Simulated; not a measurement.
# Inequivalent k-points of a Γ-centred 10×10×10 mesh for C54 TiSi₂

The Fddd form of TiSi₂, known as C54, is a metal used for low-resistance contacts on silicon. In a metal the occupation of the bands jumps at the Fermi surface, so a calculation of its electronic structure needs a fairly dense mesh of k-points. The cost of a ground-state run is close to proportional to the number of points at which the bands must actually be solved. How many of the points of a 10×10×10 mesh are left once symmetry has been used?

## From symmetry to a count

A point operation $R$ of the crystal carries a Bloch state at $k$ into one of the same energy at $Rk$. In a non-magnetic crystal, time reversal does the same for $k$ and $-k$:

$$E_n(Rk)=E_n(k),\qquad E_n(-k)=E_n(k).$$

The group $G$ that acts on the mesh is therefore the point group with inversion added. Fractional translations do not act on $k$, so the glide planes and screw axes of Fddd count as plain mirrors and twofold rotations. Points that differ by a reciprocal-lattice vector are the same point.

A general point has $|G|$ distinct images, which gives the lower bound $N/|G|$ for a mesh of $N$ points. A point that some operations leave in place has fewer images. If $s$ operations fix it, its set of images (its orbit) has $|G|/s$ members, each fixed by $s$ operations. Every orbit thus contributes exactly $|G|$ pairs of an operation and a point fixed by it. Counting the same pairs operation by operation gives Burnside's lemma:

$$N_{irr}=\frac{1}{|G|}\sum_R F(R),$$

where $F(R)$ is the number of mesh points with $Rk=k$ modulo a reciprocal-lattice vector.

## The rough division

| quantity | symbol | value | unit | origin |
| --- | --- | --- | --- | --- |
| divisions along reciprocal vector 1 | $n_1$ | 10 | – | setting of the run |
| divisions along reciprocal vector 2 | $n_2$ | 10 | – | setting of the run |
| divisions along reciprocal vector 3 | $n_3$ | 10 | – | setting of the run |
| order of the point group | $∣P∣$ | 8 | – | from the space group |
| order of the group acting on k (point group with k → −k added) | $∣G∣$ | 8 | – | from the space group |
| mesh points with k ≡ −k | $F(I)$ | 8 | – | 2 for each even division and 1 for each odd one, multiplied |

The point group already contains inversion, so time reversal adds nothing and both groups have order 8. The mesh has

$$N=n_1n_2n_3=10\times10\times10=1000$$

points, and the rough estimate is

$$\frac{N}{|G|}=\frac{1000}{8}=125.$$

## Counting the fixed points

The six-atom cell is the primitive cell of a face-centred orthorhombic lattice. In units of the reciprocal axes of the conventional cell, its reciprocal-lattice vectors are the integer triples that are all even or all odd. A basis is $(-1,1,1)$, $(1,-1,1)$, $(1,1,-1)$. With mesh coordinates $x_i=m_i/10$ along these vectors,

$$\kappa_x=-x_1+x_2+x_3,\quad \kappa_y=x_1-x_2+x_3,\quad \kappa_z=x_1+x_2-x_3.$$

**Mirror.** Reversing $\kappa_z$ changes $k$ by $(0,0,-2\kappa_z)$. This is a reciprocal-lattice vector only if $2\kappa_z$ is even, so $\kappa_z$ must be an integer. Then $x_1$ and $x_2$ are free and $x_3$ is fixed modulo 1, which leaves $10\times10=100$ points.

**Twofold rotation.** Reversing $\kappa_x$ and $\kappa_y$ requires both to be integers. Their sum is $2x_3$, so $x_3$ is 0 or 1/2. In the first case $x_1=x_2$, in the second $x_1=x_2+1/2$ modulo 1. Each case is a line of 10 points, one through Γ and one away from it, and together they hold 20.

**Inversion.** Each $2x_i$ must be an integer, so each $x_i$ is 0 or 1/2, and $F(I)=2\times2\times2=8$.

The other two axes give the same counts, and the identity fixes the whole mesh.

operations of G on this mesh, gathered by kind and by the number of mesh points that each leaves in place (from the rotation matrices in the basis of the cell: F counts the solutions of (Rᵀ − 1)k = integer vector on the mesh):

| kind of operation | number of operations | fixed points F of each | product |
| --- | --- | --- | --- |
| identity | 1 | 1000 | 1000 |
| mirror | 3 | 100 | 300 |
| twofold rotation | 3 | 20 | 60 |
| inversion | 1 | 8 | 8 |

The sum of the last column is

$$\sum_R F(R)=1000+300+60+8=1368,$$

and the number of inequivalent points is

$$N_{irr}=\frac{1368}{8}=171.$$

The excess over the rough estimate is $171-125=46$ points. Of these, the mirrors account for $300/8$, the rotations for $60/8$ and inversion for $8/8=1$, so the mirrors bring about four fifths of the excess.

The saving against the full mesh is

$$\frac{N}{N_{irr}}=\frac{1000}{171}=5.85,$$

which is a share

$$\eta=\frac{5.85}{8}=0.73$$

of the ideal factor $|G|$.

If every point operation were lost and only time reversal remained, the count would be

$$N_{TR}=\frac{N+F(I)}{2}=\frac{1000+8}{2}=504,$$

nearly three times the work.

| step | symbol | value | unit |
| --- | --- | --- | --- |
| points in the mesh | $N$ | 1000 | – |
| rough estimate | $N/∣G∣$ | 125 | – |
| sum of the products | $\sum_R F(R)$ | 1368 | – |
| irreducible k-points | $N_{irr}$ | 171 | – |
| saving against the full mesh | $N/N_{irr}$ | 5.85 | – |
| share of the ideal saving that is reached | $\eta$ | 0.73 | – |
| count with time reversal alone | $N_{TR}$ | 504 | – |

## Against the program's own reduction

| quantity | this estimate | held against | unit | estimate less reference |
| --- | --- | --- | --- | --- |
| irreducible k-points, against the number that the program reduced the mesh to | 171 | 171 (a) | – | 0 |
| rough estimate, against the same number | 125 | 171 (a) | – | −46.0 (−27 %) |

(a) Full calculation: unnamed code, DFT, PBE, plane-wave PAW, default files, scalar-relativistic.

The reference is the number of points to which a density-functional program reduced this mesh. The starting structure of the run was taken from the Crystallography Open Database. The exact count agrees, as it must: the program found all eight operations of the point group, and both counts apply the same rule. The agreement does not show that ten divisions are enough for a converged energy.

The rough division is 27 % too low. The cause is shown by the count itself: some points have fewer than eight images, and nearly all of these lie on mirror planes.

The inputs are integers and carry no error, but the result depends on the symmetry being intact. A displaced atom, a strain or an electric field can remove operations and raise the count, up to 504 while time reversal holds. Magnetic order can remove time reversal as well. If no operation then relates different mesh points, all 1000 must be solved.

## A rule of thumb

For this lattice and point group, with the same even number $n$ of divisions in each direction, the conditions above give $n^2$ fixed points for each mirror, $2n$ for each rotation and 8 for inversion. Hence

$$N_{irr}=\frac{n^3}{8}\left(1+\frac{3}{n}+\frac{6}{n^2}+\frac{8}{n^3}\right).$$

The rule is to divide the mesh by $|G|$ and add a fraction $1/n$ for each mirror. At $n=10$ this leaves the count about 5 % low, and this relative shortfall shrinks as the mesh is refined. On coarse meshes the full sum should be used.

The fraction $1/n$ relies on the face-centred lattice, where the planes $\kappa_z=0$ and $\kappa_z=1$ are the same plane modulo the vector $(1,1,1)$. In a primitive orthorhombic lattice all integer triples are reciprocal-lattice vectors, so a mirror fixes the two distinct planes $\kappa_z=0$ and $\kappa_z=1/2$. With even $n$ the addition is then $2/n$ for each mirror.

Cost of the run (SCF, bands and DOS, PBE, TiSi2, 6 atoms, k-mesh 10×10×10, cutoff 420 eV, dense mesh 16×16×16): 46 s of wall time on 2 threads of Arm Neoverse V2, shared host.
